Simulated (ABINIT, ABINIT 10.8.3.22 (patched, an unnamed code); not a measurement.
**How the form of the self-energy moves the gap of RbH (Fm-3m)**

How much does the gap of RbH (Fm-3m) depend on the approximation to the self-energy?

Method: LDA and many-body steps on it, plane waves, in ABINIT 10.8.3.22 (patched build).

This is a report of a sequence of runs, with most program output left out.

The database entry behind the starting cell differs from later determinations by our own check (0.1 to 0.3 % short, probably kX units), so it need not match the best structure at ambient conditions.

**1. The starting structure**

The structure is cubic, space group Fm-3m (No. 225). Conventional cell: a = 6.037 Å, b = 6.037 Å, c = 6.037 Å, α = 90.00°, β = 90.00°, γ = 90.00°. Nearest to Rb lie 6 H at 3.02 Å. Nearest to H lie 6 Rb at 3.02 Å. Farther neighbours are not listed.

The cell and positions come from the Crystallography Open Database and are kept as given unless a step says otherwise.

**2. Empty states on the mesh, 4×4×4 mesh, 141 bands**

This step: ABINIT 10.8.3.22 (patched build); DFT, LDA, plane waves, norm-conserving pseudopotentials.

The sums over transitions need many empty states on a uniform mesh; this step solves for them.

The input, run.abi:

```
acell 3*1.0 Angstrom
rprim 
  0.000000000000 3.018500000000 3.018500000000
  3.018500000000 0.000000000000 3.018500000000
  3.018500000000 3.018500000000 0.000000000000
ntypat 2
znucl 37 1
natom 2
typat 1 2
xred 
  0.000000000000 0.000000000000 0.000000000000
  0.500000000000 0.500000000000 0.500000000000
pp_dirpath "pseudos"
pseudos "Rb.upf, H.upf"
ecut 31
ngkpt 4 4 4
nshiftk 1
shiftk 0 0 0
kptopt 1
chksymbreak 0
iscf -2
irdden 1
istwfk *1
nband 141
nbdbuf 12
tolwfr 1e-09
nstep 60
prtvol 0
indata_prefix "in"
outdata_prefix "out"
tmpdata_prefix "tmp"
```

Started as:

```console
$ abinit run.abi > log
```

Elapsed: 99 s, on 1 MPI rank of Arm Neoverse V1, shared host; peak memory 0.12 GiB.

This step gave:

```
gap                                                           : 2.536 eV
k of the valence top                                          : 0.5, 0, 0
k of the conduction bottom                                    : 0.5, 0, 0
least direct gap                                              : 2.536 eV
k points computed                                             : 8
lowest point of the top converged band, above the valence top : 92.3685 eV
```

On this mesh the gap is 2.536 eV.

The density comes from a self-consistent run that is not shown.

**3. Screening, 4×4×4 mesh, 55 bands, screening to 114.3 eV**

The RPA dielectric matrix is built and inverted for each q.

This step: RPA screening on LDA, plane waves, norm-conserving pseudopotentials.

Changes to run.abi since step 2:

```diff
@@ -20,10 +20,11 @@
 chksymbreak 0
-iscf -2
-irdden 1
 istwfk *1
-nband 141
-nbdbuf 12
-tolwfr 1e-09
-nstep 60
-prtvol 0
+occopt 1
+irdwfk 1
+optdriver 3
+nband 55
+ecuteps 4.2
+inclvkb 2
+awtr 1
+symchi 1
 indata_prefix "in"
```

Started as:

```console
$ abinit run.abi > log
```

The job ended after 16 s (1 MPI rank; peak memory 0.23 GiB).

This step gave:

```
ε∞ with local fields, on this mesh, along the program's q direction : 2.900
the same without local fields                                       : 3.318
plasma frequency                                                    : 15.83 eV
plane waves in the screening matrix                                 : 169
```

Local fields lower ε∞ by 13 %.

**4. G0W0, Godby-Needs plasmon pole**

The self-energy is evaluated for the states that the input lists, and the levels follow from it, in one-shot runs by the linearised quasiparticle equation.

This step: G0W0 on LDA, plane waves, norm-conserving pseudopotentials.

Changes to run.abi since step 3:

```diff
@@ -23,8 +23,17 @@
 irdwfk 1
-optdriver 3
+optdriver 4
 nband 55
+gwcalctyp 0
+ecutsigx 31
+symsigma 1
+nkptgw 2
+kptgw 
+  0.5000000000 0.0000000000 0.0000000000
+  0.0000000000 0.0000000000 0.0000000000
+bdgw 
+  3 8
+  2 9
 ecuteps 4.2
-inclvkb 2
-awtr 1
-symchi 1
+irdscr 1
+ppmodel 1
 indata_prefix "in"
```

Started as:

```console
$ abinit run.abi > log
```

Run time: 14 s. Hardware: 1 MPI rank; peak memory 0.25 GiB.

Numbers from this step:

| Property | Result |
| --- | --- |
| G0W0 gap on the points computed | 5.018 eV |
| starting gap on the mesh | 2.536 eV |
| k of the valence top | 0.5, 0, 0 |
| k of the conduction bottom | 0.5, 0, 0 |
| Z at the valence top | 0.782 |
| Z at the conduction bottom | 0.836 |
| least direct G0W0 gap on the computed points | 5.018 eV |

The gap on the mesh goes from 2.54 eV to 5.02 eV, a correction of +2.48 eV.

**5. G0W0, Hybertsen-Louie plasmon pole**

Changes to run.abi since step 4:

```diff
@@ -37,3 +37,3 @@
 irdscr 1
-ppmodel 1
+ppmodel 2
 indata_prefix "in"
```

Started as:

```console
$ abinit run.abi > log
```

Elapsed: 14 s, on 1 MPI rank; peak memory 0.25 GiB.

Numbers from this step:

```yaml
g0w0_gap_on_the_points_computed: 5.236 eV
starting_gap_on_the_mesh: 2.536 eV
k_of_the_valence_top: 0.5, 0, 0
k_of_the_conduction_bottom: 0.5, 0, 0
z_at_the_valence_top: 0.835
z_at_the_conduction_bottom: 0.871
least_direct_g0w0_gap_on_the_computed_points: 5.236 eV
```

Against G0W0 in ABINIT (4×4×4 mesh, 55 bands, screening to 114.3 eV, Godby-Needs plasmon pole), the gap moves by +0.218 eV.

**6. G0W0, Engel-Farid plasmon pole**

Changes to run.abi since step 5:

```diff
@@ -37,3 +37,3 @@
 irdscr 1
-ppmodel 2
+ppmodel 4
 indata_prefix "in"
```

Started as:

```console
$ abinit run.abi > log
```

Run time: 6.6 s. Hardware: 1 MPI rank; peak memory 0.24 GiB.

Numbers from this step:

- G0W0 gap on the points computed: 4.915 eV
- starting gap on the mesh: 2.536 eV
- k of the valence top: 0.5, 0, 0
- k of the conduction bottom: 0.5, 0, 0
- least direct G0W0 gap on the computed points: 4.915 eV

Against G0W0 in ABINIT (4×4×4 mesh, 55 bands, screening to 114.3 eV, Godby-Needs plasmon pole), the gap moves by −0.103 eV.

**7. One-shot COHSEX**

This step: one-shot COHSEX on LDA, plane waves, norm-conserving pseudopotentials.

Changes to run.abi since step 6:

```diff
@@ -25,3 +25,3 @@
 nband 55
-gwcalctyp 0
+gwcalctyp 7
 ecutsigx 31
@@ -37,3 +37,2 @@
 irdscr 1
-ppmodel 4
 indata_prefix "in"
```

Started as:

```console
$ abinit run.abi > log
```

The job ended after 3.1 s (1 MPI rank; peak memory 0.21 GiB).

This step gave:

* quasiparticle gap on the points computed: 6.213 eV
* starting gap on the mesh: 2.536 eV
* k of the valence top: 0.5, 0, 0
* k of the conduction bottom: 0.5, 0, 0
* least direct quasiparticle gap on the computed points: 6.213 eV

Against G0W0 in ABINIT (4×4×4 mesh, 55 bands, screening to 114.3 eV, Godby-Needs plasmon pole), the gap moves by +1.195 eV.

**8. One-shot Hartree-Fock**

This step: one-shot Hartree-Fock on LDA, plane waves, norm-conserving pseudopotentials.

Changes to run.abi since step 7:

```diff
@@ -24,4 +24,4 @@
 optdriver 4
-nband 55
-gwcalctyp 7
+nband 9
+gwcalctyp 5
 ecutsigx 31
@@ -35,4 +35,4 @@
   2 9
-ecuteps 4.2
-irdscr 1
+ixc_sigma 40
+fftgw 31
 indata_prefix "in"
```

Started as:

```console
$ abinit run.abi > log
```

Wall time 2.7 s (1 MPI rank); peak memory 0.19 GiB.

This step gave:

* quasiparticle gap on the points computed: 9.996 eV
* starting gap on the mesh: 2.536 eV
* k of the valence top: 0.5, 0, 0
* k of the conduction bottom: 0.5, 0, 0
* least direct quasiparticle gap on the computed points: 9.996 eV

Against G0W0 in ABINIT (4×4×4 mesh, 55 bands, screening to 114.3 eV, Godby-Needs plasmon pole), the gap moves by +4.978 eV.

**9. Screening, 4×4×4 mesh, 55 bands, screening to 114.3 eV**

This step: RPA screening on LDA, plane waves, norm-conserving pseudopotentials.

Changes to run.abi since step 8:

```diff
@@ -23,16 +23,14 @@
 irdwfk 1
-optdriver 4
-nband 9
-gwcalctyp 5
-ecutsigx 31
-symsigma 1
-nkptgw 2
-kptgw 
-  0.5000000000 0.0000000000 0.0000000000
-  0.0000000000 0.0000000000 0.0000000000
-bdgw 
-  3 8
-  2 9
-ixc_sigma 40
-fftgw 31
+optdriver 3
+nband 55
+ecuteps 4.2
+inclvkb 2
+awtr 1
+symchi 1
+gwcalctyp 2
+nfreqre 16
+freqremax 40 eV
+nfreqim 8
+spmeth 1
+nomegasf 120
 indata_prefix "in"
```

Started as:

```console
$ abinit run.abi > log
```

Wall time 28 s (1 MPI rank); peak memory 0.29 GiB.

Numbers from this step:

```yaml
eps_infinity_with_local_fields_on_this_mesh_along_the_program_s_q_direction: 2.911
the_same_without_local_fields: 3.332
plasma_frequency: 15.83 eV
plane_waves_in_the_screening_matrix: 169
```

**10. G0W0, contour deformation**

This step: G0W0 on LDA, plane waves, norm-conserving pseudopotentials.

Changes to run.abi since step 9:

```diff
@@ -23,14 +23,16 @@
 irdwfk 1
-optdriver 3
+optdriver 4
 nband 55
+gwcalctyp 2
+ecutsigx 31
+symsigma 1
+nkptgw 2
+kptgw 
+  0.5000000000 0.0000000000 0.0000000000
+  0.0000000000 0.0000000000 0.0000000000
+bdgw 
+  3 8
+  2 9
 ecuteps 4.2
-inclvkb 2
-awtr 1
-symchi 1
-gwcalctyp 2
-nfreqre 16
-freqremax 40 eV
-nfreqim 8
-spmeth 1
-nomegasf 120
+irdscr 1
 indata_prefix "in"
```

Started as:

```console
$ abinit run.abi > log
```

The job ended after 9.3 s (1 MPI rank; peak memory 0.33 GiB).

This step gave:

- G0W0 gap on the points computed: 4.772 eV
- starting gap on the mesh: 2.536 eV
- k of the valence top: 0.5, 0, 0
- k of the conduction bottom: 0.5, 0, 0
- least direct G0W0 gap on the computed points: 4.772 eV

Against G0W0 in ABINIT (4×4×4 mesh, 55 bands, screening to 114.3 eV, Godby-Needs plasmon pole), the gap moves by −0.246 eV.

**11. The runs together**

Times are wall times on 1 MPI rank of Arm Neoverse V1, shared host, good to a factor of about two. A run's time includes the screening step that it read.

```csv
run,mesh,bands,screening cutoff (eV),DFT gap (eV),gap on the mesh (eV),direct (eV),ε∞ used,time
"G0W0, Godby-Needs plasmon pole",4×4×4,55,114.3,2.536,5.018,5.018,2.90,30 s
"G0W0, Hybertsen-Louie plasmon pole",4×4×4,55,114.3,2.536,5.236,5.236,2.90,30 s
"G0W0, Engel-Farid plasmon pole",4×4×4,55,114.3,2.536,4.915,4.915,2.90,22 s
one-shot COHSEX,4×4×4,55,114.3,2.536,6.213,6.213,2.90,19 s
one-shot Hartree-Fock,4×4×4,-,-,2.536,9.996,9.996,-,2.7 s
"G0W0, contour deformation",4×4×4,55,114.3,2.536,4.772,4.772,2.91,37 s
```

**12. Summary of results**

```json
{
  "G0W0, Godby-Needs plasmon pole": "5.018 eV",
  "G0W0, Hybertsen-Louie plasmon pole": "5.236 eV",
  "G0W0, Engel-Farid plasmon pole": "4.915 eV",
  "one-shot COHSEX": "6.213 eV",
  "one-shot Hartree-Fock": "9.996 eV",
  "G0W0, contour deformation": "4.772 eV",
  "known limits": "not at the basis limit; no spin-orbit coupling"
}
```

**Reading.** G0W0, Hybertsen-Louie plasmon pole: +0.218 eV against G0W0, Godby-Needs plasmon pole. G0W0, Engel-Farid plasmon pole: −0.103 eV against G0W0, Godby-Needs plasmon pole. One-shot COHSEX: +1.195 eV against G0W0, Godby-Needs plasmon pole. One-shot Hartree-Fock: +4.978 eV against G0W0, Godby-Needs plasmon pole. G0W0, contour deformation: −0.246 eV against G0W0, Godby-Needs plasmon pole. Bare exchange alone opens the gap to 10.00 eV; against G0W0, correlation takes back 4.98 eV. Static COHSEX lies above G0W0: it lacks the factor Z and overstates the Coulomb hole of the filled states. Bands and cutoff are finite, so the gap is not at the basis limit. The miss can reach some tenths of an eV and take either sign; the mesh is an error of its own. In the G0W0 runs levels were corrected at 2 k points alone, so a gap called «on the mesh» is the least over those, and an edge elsewhere would be missed. The many-body steps are scalar-relativistic: spin-orbit coupling is not in them.

[Paths, hosts, dates, memory and timing lines, banners, echoed tables and standing remarks are left out of the program output.]

[Logs are printed without paths, hosts, clocks, repeated set-up lines and the standing remarks that a program may print on its own settings, such as how far it seeks lower states.]

[Runs of the session that timed out or met a known fault of the program may be left out.]

[Hosts, paths, dates, database ids (printed as entryN), source tags and the programs' standing remarks are cut or masked in the printed files.]

[G0W0 gaps are taken among the corrected bands and points alone; a level outside them can change the order at an edge.]

[Where the unnamed code stands beside ABINIT at settings called matched, ABINIT's density can come from a denser mesh and the files from another edition; pairs whose starting gaps differed by over 0.03 eV were left out, so agreement reads better than it is.]
